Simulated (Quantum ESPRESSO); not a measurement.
**Grüneisen parameters and expansion of AlAs (F-43m)**

Wanted: mode Grüneisen parameters of AlAs and a free-energy fit over volumes.

Experimental results on record:
- heat capacity C_P per formula unit 45.8 J/mol/K and bulk modulus 77 GPa near room temperature (given in “High-Throughput Prediction of Finite-Temperature Properties using the Quasi-Harmonic Approximation”, 2016, arXiv:1603.06924)

Method: DFT LDA, scalar-relativistic, plane waves, GBRV ultrasoft pseudopotentials, in Quantum ESPRESSO 7.5.

## 1. The starting structure

It takes space group F-43m (No. 216, cubic). The conventional cell has a = 5.661 Å, b = 5.661 Å, c = 5.661 Å, α = 90.00°, β = 90.00°, γ = 90.00°. Nearest to Al lie 4 As at 2.45 Å. Nearest to As lie 4 Al at 2.45 Å. Farther neighbours are not listed.

## 2. Probe on a coarse mesh

A cheap single point shows whether the cell is a metal or an insulator and how far it is from rest; that sets the k-mesh and the occupations of what follows.

Contents of probe.in:

```
&control
   calculation = 'scf'
   prefix = 'x'
   outdir = './tmp'
   pseudo_dir = './pseudo'
   tprnfor = .true.
   tstress = .true.
   verbosity = 'high'
/
&system
   ibrav = 0
   nat = 2
   ntyp = 2
   ecutwfc = 40.0
   ecutrho = 240.0
   occupations = 'smearing'
   smearing = 'gaussian'
   degauss = 0.01
/
&electrons
   conv_thr = 1.0d-07
   mixing_beta = 0.7
   electron_maxstep = 100
/
ATOMIC_SPECIES
 Al     26.9815  Al.upf
 As     74.9216  As.upf
CELL_PARAMETERS angstrom
     0.000000000    2.830400000    2.830400000
     2.830400000    0.000000000    2.830400000
     2.830400000    2.830400000    0.000000000
ATOMIC_POSITIONS crystal
 Al     0.000000000   0.000000000   0.000000000
 As     0.250000000   0.250000000   0.250000000
K_POINTS automatic
 6 6 6 0 0 0
```

Started as:

```sh
> OMP_NUM_THREADS=1 mpirun -n 8 pw.x -nk 8 -in probe.in > probe.out
```

The program printed:

```text
Program PWSCF v.7.5

     This program is part of the open-source Quantum ESPRESSO suite
     for quantum simulation of materials; please cite
         "P. Giannozzi et al., J. Phys.:Condens. Matter 21 395502 (2009);
         "P. Giannozzi et al., J. Phys.:Condens. Matter 29 465901 (2017);
         "P. Giannozzi et al., J. Chem. Phys. 152 154105 (2020);
     in publications or presentations arising from this work. More details at

     Message from routine setup:
     using ibrav=0 with symmetry is DISCOURAGED, use correct ibrav instead

     G-vector sticks info
     --------------------
     sticks:   dense  smooth     PW     G-vecs:    dense   smooth      PW
     Sum         955     637    199                19195    10417    1837

     Using Slab Decomposition

     bravais-lattice index     =            0
     lattice parameter (alat)  =       7.5642  a.u.
     unit-cell volume          =     306.0343 (a.u.)^3
     number of atoms/cell      =            2
     number of atomic types    =            2
     number of electrons       =         8.00
     number of Kohn-Sham states=            8
     kinetic-energy cutoff     =      40.0000  Ry
     charge density cutoff     =     240.0000  Ry
     scf convergence threshold =      1.0E-07
     mixing beta               =       0.7000
     number of iterations used =            8  plain     mixing
     Exchange-correlation= SLA  PZ   NOGX NOGC
                           (   1   1   0   0   0   0   0)

     celldm(1)=   7.564177  celldm(2)=   0.000000  celldm(3)=   0.000000
     celldm(4)=   0.000000  celldm(5)=   0.000000  celldm(6)=   0.000000

     crystal axes: (cart. coord. in units of alat)
               a(1) = (   0.000000   0.707107   0.707107 )
               a(2) = (   0.707107   0.000000   0.707107 )
               a(3) = (   0.707107   0.707107   0.000000 )

     reciprocal axes: (cart. coord. in units 2 pi/alat)
               b(1) = ( -0.707107  0.707107  0.707107 )
               b(2) = (  0.707107 -0.707107  0.707107 )
               b(3) = (  0.707107  0.707107 -0.707107 )

     PseudoPot. # 1 for Al read from file:
     ./pseudo/Al.upf
     Pseudo is Ultrasoft + core correction, Zval =  3.0
     Using radial grid of  893 points,  3 beta functions with:
                l(1) =   0
                l(2) =   1
                l(3) =   2
     Q(r) pseudized with  8 coefficients,  rinner =    0.900   0.900   0.900
                                                       0.900   0.900

     PseudoPot. # 2 for As read from file:
     ./pseudo/As.upf
     Pseudo is Ultrasoft + core correction, Zval =  5.0
     Using radial grid of  875 points,  6 beta functions with:
                l(1) =   0
                l(2) =   0
                l(3) =   1
                l(4) =   1
                l(5) =   2
                l(6) =   2
     Q(r) pseudized with  8 coefficients,  rinner =    1.300   1.300   1.300
                                                       1.300   1.300

     atomic species   valence    mass     pseudopotential
     Al                3.00    26.98150     Al( 1.00)
     As                5.00    74.92160     As( 1.00)

     24 Sym. Ops. (no inversion) found

                                    s                        frac. trans.

      isym =  1     identity

 cryst.   s( 1) = (     1          0          0      )
                  (     0          1          0      )
                  (     0          0          1      )

 cart.    s( 1) = (  1.0000000 -0.0000000  0.0000000 )
                  ( -0.0000000  1.0000000  0.0000000 )
                  ( -0.0000000  0.0000000  1.0000000 )

      isym =  2     180 deg rotation - cart. axis [0,0,1]

 cryst.   s( 2) = (     0          1         -1      )
                  (     1          0         -1      )
                  (     0          0         -1      )

 cart.    s( 2) = ( -1.0000000  0.0000000  0.0000000 )
                  (  0.0000000 -1.0000000  0.0000000 )
                  (  0.0000000 -0.0000000  1.0000000 )

      isym =  3     180 deg rotation - cart. axis [0,1,0]

 cryst.   s( 3) = (     0         -1          1      )
                  (     0         -1          0      )
                  (     1         -1          0      )

 cart.    s( 3) = ( -1.0000000 -0.0000000 -0.0000000 )
                  (  0.0000000  1.0000000 -0.0000000 )
                  (  0.0000000  0.0000000 -1.0000000 )

      isym =  4     180 deg rotation - cart. axis [1,0,0]

 cryst.   s( 4) = (    -1          0          0      )
                  (    -1          0          1      )
                  (    -1          1          0      )

 cart.    s( 4) = (  1.0000000  0.0000000 -0.0000000 )
                  ( -0.0000000 -1.0000000 -0.0000000 )
                  ( -0.0000000 -0.0000000 -1.0000000 )

      isym =  5     120 deg rotation - cart. axis [-1,-1,-1]

 cryst.   s( 5) = (     0          0          1      )
[...]
cart.    s( 5) = (  0.0000000  1.0000000 -0.0000000 )
[...]
isym =  6     120 deg rotation - cart. axis [-1,1,1]

 cryst.   s( 6) = (     1         -1          0      )
[...]
cart.    s( 6) = ( -0.0000000 -1.0000000 -0.0000000 )
[...]
isym =  7     120 deg rotation - cart. axis [1,1,-1]

 cryst.   s( 7) = (    -1          1          0      )
[...]
cart.    s( 7) = ( -0.0000000  1.0000000  0.0000000 )
[...]
isym =  8     120 deg rotation - cart. axis [1,-1,1]

 cryst.   s( 8) = (     0          0         -1      )
[...]
cart.    s( 8) = (  0.0000000 -1.0000000  0.0000000 )
[...]
isym =  9     120 deg rotation - cart. axis [1,1,1]

 cryst.   s( 9) = (     0          1          0      )
[...]
cart.    s( 9) = ( -0.0000000  0.0000000  1.0000000 )
[...]
isym = 10     120 deg rotation - cart. axis [-1,1,-1]

 cryst.   s(10) = (    -1          0          1      )
[...]
cart.    s(10) = (  0.0000000 -0.0000000  1.0000000 )
[...]
isym = 11     120 deg rotation - cart. axis [1,-1,-1]

 cryst.   s(11) = (     1          0         -1      )
[...]
cart.    s(11) = (  0.0000000  0.0000000 -1.0000000 )
[...]
isym = 12     120 deg rotation - cart. axis [-1,-1,1]

 cryst.   s(12) = (     0         -1          0      )
[...]
cart.    s(12) = ( -0.0000000 -0.0000000 -1.0000000 )
[...]
occupation numbers
     1.0000   1.0000   1.0000   1.0000   0.0000   0.0000   0.0000   0.0000

          k = 0.1179 0.1179-0.1179 (  1315 PWs)   bands (ev):

    -7.0367   2.4884   4.3669   4.3669   7.2926   9.3002   9.3002   9.7104

     occupation numbers
     1.0000   1.0000   1.0000   1.0000   0.0000   0.0000   0.0000   0.0000

          k = 0.2357 0.2357-0.2357 (  1308 PWs)   bands (ev):

    -6.3597   0.0883   3.9626   3.9626   6.8450   9.4431   9.4431  11.9846

     occupation numbers
     1.0000   1.0000   1.0000   1.0000   0.0000   0.0000   0.0000   0.0000

          k =-0.3536-0.3536 0.3536 (  1308 PWs)   bands (ev):

    -5.8887  -0.9903   3.8000   3.8000   6.6174   9.2626   9.2626  12.2362

     occupation numbers
     1.0000   1.0000   1.0000   1.0000   0.0000   0.0000   0.0000   0.0000

          k = 0.2357 0.0000-0.0000 (  1311 PWs)   bands (ev):

    -6.9464   2.5733   3.8398   3.8398   7.8270   8.4081  10.1941  10.1942

     occupation numbers
     1.0000   1.0000   1.0000   1.0000   0.0000   0.0000   0.0000   0.0000

          k = 0.3536 0.1179-0.1179 (  1315 PWs)   bands (ev):

    -6.3942   0.7368   3.1781   3.3905   7.6164   9.0277  10.1124  10.7955

     occupation numbers
     1.0000   1.0000   1.0000   1.0000   0.0000   0.0000   0.0000   0.0000

          k =-0.2357-0.4714 0.4714 (  1310 PWs)   bands (ev):

    -5.7825  -0.6808   2.4859   3.3565   7.4881   9.3160  10.3643  11.6673

     occupation numbers
     1.0000   1.0000   1.0000   1.0000   0.0000   0.0000   0.0000   0.0000

          k =-0.1179-0.3536 0.3536 (  1315 PWs)   bands (ev):

    -5.9497  -0.3309   2.2789   3.7426   7.7987   9.4061  10.0261  11.9624

     occupation numbers
     1.0000   1.0000   1.0000   1.0000   0.0000   0.0000   0.0000   0.0000

          k = 0.0000-0.2357 0.2357 (  1313 PWs)   bands (ev):

[...]
occupation numbers
[...]
k = 0.4714 0.0000-0.0000 (  1299 PWs)   bands (ev):

[...]
occupation numbers
[...]
k =-0.1179-0.5893 0.5893 (  1300 PWs)   bands (ev):

[...]
occupation numbers
[...]
k =-0.0000-0.4714 0.4714 (  1316 PWs)   bands (ev):

[...]
occupation numbers
[...]
k =-0.7071 0.0000 0.0000 (  1298 PWs)   bands (ev):

    -5.3432  -0.8409   2.4388   2.4388   5.9613   6.8122  14.8265  14.8265

     occupation numbers
     1.0000   1.0000   1.0000   1.0000   0.0000   0.0000   0.0000   0.0000

          k =-0.2357-0.4714 0.7071 (  1300 PWs)   bands (ev):

    -5.8364  -0.0553   1.8765   2.9630   8.2199   9.0719   9.6985  12.4788

     occupation numbers
     1.0000   1.0000   1.0000   1.0000   0.0000   0.0000   0.0000   0.0000

          k =-0.1179-0.3536 0.5893 (  1302 PWs)   bands (ev):

    -5.4781  -0.5361   1.4190   2.5787   8.4881   9.1145  11.2426  11.9611

     occupation numbers
     1.0000   1.0000   1.0000   1.0000   0.0000   0.0000   0.0000   0.0000

          k =-0.7071 0.2357 0.0000 (  1300 PWs)   bands (ev):

    -5.3189  -0.6028   1.6628   1.9063   7.7193   8.6475  11.6666  12.3609

     occupation numbers
     1.0000   1.0000   1.0000   1.0000   0.0000   0.0000   0.0000   0.0000

     the Fermi energy is     5.3143 ev

!    total energy              =     -46.51731152 Ry
     estimated scf accuracy    <          9.5E-09 Ry
     smearing contrib. (-TS)   =      -0.00000000 Ry
     internal energy E=F+TS    =     -46.51731152 Ry

     The total energy is F=E-TS. E is the sum of the following terms:
     one-electron contribution =       4.03387839 Ry
     hartree contribution      =       1.64356488 Ry
     xc contribution           =     -35.37346785 Ry
     ewald contribution        =     -16.82128693 Ry

     convergence has been achieved in   6 iterations

     Forces acting on atoms (cartesian axes, Ry/au):

     atom    1 type  1   force =     0.00000000   -0.00000000    0.00000000
     atom    2 type  2   force =     0.00000000    0.00000000   -0.00000000
     The non-local contrib.  to forces
     atom    1 type  1   force =     0.00000000    0.00000000   -0.00000000
     atom    2 type  2   force =    -0.00000000    0.00000000   -0.00000000
     The ionic contribution  to forces
     atom    1 type  1   force =     0.00000000    0.00000000    0.00000000
     atom    2 type  2   force =     0.00000000   -0.00000000    0.00000000
     The local contribution  to forces
     atom    1 type  1   force =     0.00000000    0.00000000   -0.00000000
     atom    2 type  2   force =    -0.00000000   -0.00000000   -0.00000000
     The core correction contribution to forces
     atom    1 type  1   force =    -0.00000000   -0.00000000    0.00000000
     atom    2 type  2   force =    -0.00000000   -0.00000000   -0.00000000
     The Hubbard contrib.    to forces
     atom    1 type  1   force =     0.00000000    0.00000000    0.00000000
     atom    2 type  2   force =     0.00000000    0.00000000    0.00000000
     The SCF correction term to forces
     atom    1 type  1   force =    -0.00000000   -0.00000000   -0.00000000
     atom    2 type  2   force =     0.00000000   -0.00000000   -0.00000000

     Total force =     0.000000     Total SCF correction =     0.000000

     Computing stress (Cartesian axis) and pressure

          total   stress  (Ry/bohr**3)                   (kbar)     P=       -9.54
  -0.00006484  -0.00000000  -0.00000000           -9.54       -0.00       -0.00
  -0.00000000  -0.00006484   0.00000000           -0.00       -9.54        0.00
  -0.00000000   0.00000000  -0.00006484           -0.00        0.00       -9.54

     kinetic stress (kbar)   1980.91      0.00      0.00
                                0.00   1980.91     -0.00
                                0.00     -0.00   1980.91

     local   stress (kbar)   3956.38      0.00      0.00
                                0.00   3956.38      0.00
                                0.00      0.00   3956.38

     nonloc. stress (kbar)  -2341.98      0.00      0.00
                                0.00  -2341.98     -0.00
                                0.00     -0.00  -2341.98

     hartree stress (kbar)    263.34     -0.00      0.00
                               -0.00    263.34      0.00
                                0.00      0.00    263.34

     exc-cor stress (kbar)  13463.13      0.00      0.00
                                0.00  13463.13      0.00
                                0.00      0.00  13463.13

     corecor stress (kbar) -14636.09      0.00      0.00
                                0.00 -14636.09      0.00
                                0.00      0.00 -14636.09

     ewald   stress (kbar)  -2695.23      0.00      0.00
                                0.00  -2695.23      0.00
                                0.00      0.00  -2695.23

     hubbard stress (kbar)      0.00      0.00      0.00
                                0.00      0.00      0.00
                                0.00      0.00      0.00

     DFT-D   stress (kbar)      0.00      0.00      0.00
[...]
XDM     stress (kbar)      0.00      0.00      0.00
[...]
dft-nl  stress (kbar)      0.00      0.00      0.00
                                0.00      0.00      0.00
                                0.00      0.00      0.00

     TS-vdW  stress (kbar)      0.00      0.00      0.00
                                0.00      0.00      0.00
                                0.00      0.00      0.00

     MDB     stress (kbar)      0.00      0.00      0.00
                                0.00      0.00      0.00
                                0.00      0.00      0.00

     3D-RISM stress (kbar)      0.00      0.00      0.00
                                0.00      0.00      0.00
                                0.00      0.00      0.00

     Writing all to output data dir ./tmp/x.save/ :
     XML data file, charge density, pseudopotentials, collected wavefunctions

   JOB DONE.
```

It took 1.5 s on 8 MPI ranks of Arm Neoverse V1, shared host; 11 s of CPU time.

Numbers from this step:

| Quantity | Value |
| --- | --- |
| volume per atom | 22.67 Å³ |
| pressure | -0.9540 GPa |
| gap on the k-mesh | 1.327 eV |

The start is under -0.95 GPa at this level and looks like an insulator or semiconductor on this mesh.

(Continued in part 2 of 8.)

[Logs are printed without paths, hosts, clocks, repeated set-up lines and the standing remarks that a program may print on its own settings, such as how far it seeks lower states.]

[Hosts, paths, dates, database ids (printed as entryN), source tags and the programs' standing remarks are cut or masked in the printed files.]

[A step with changed settings may run another functional than the one named; its input shows which.]

[Of the runs on displaced cells, only some may be shown.]
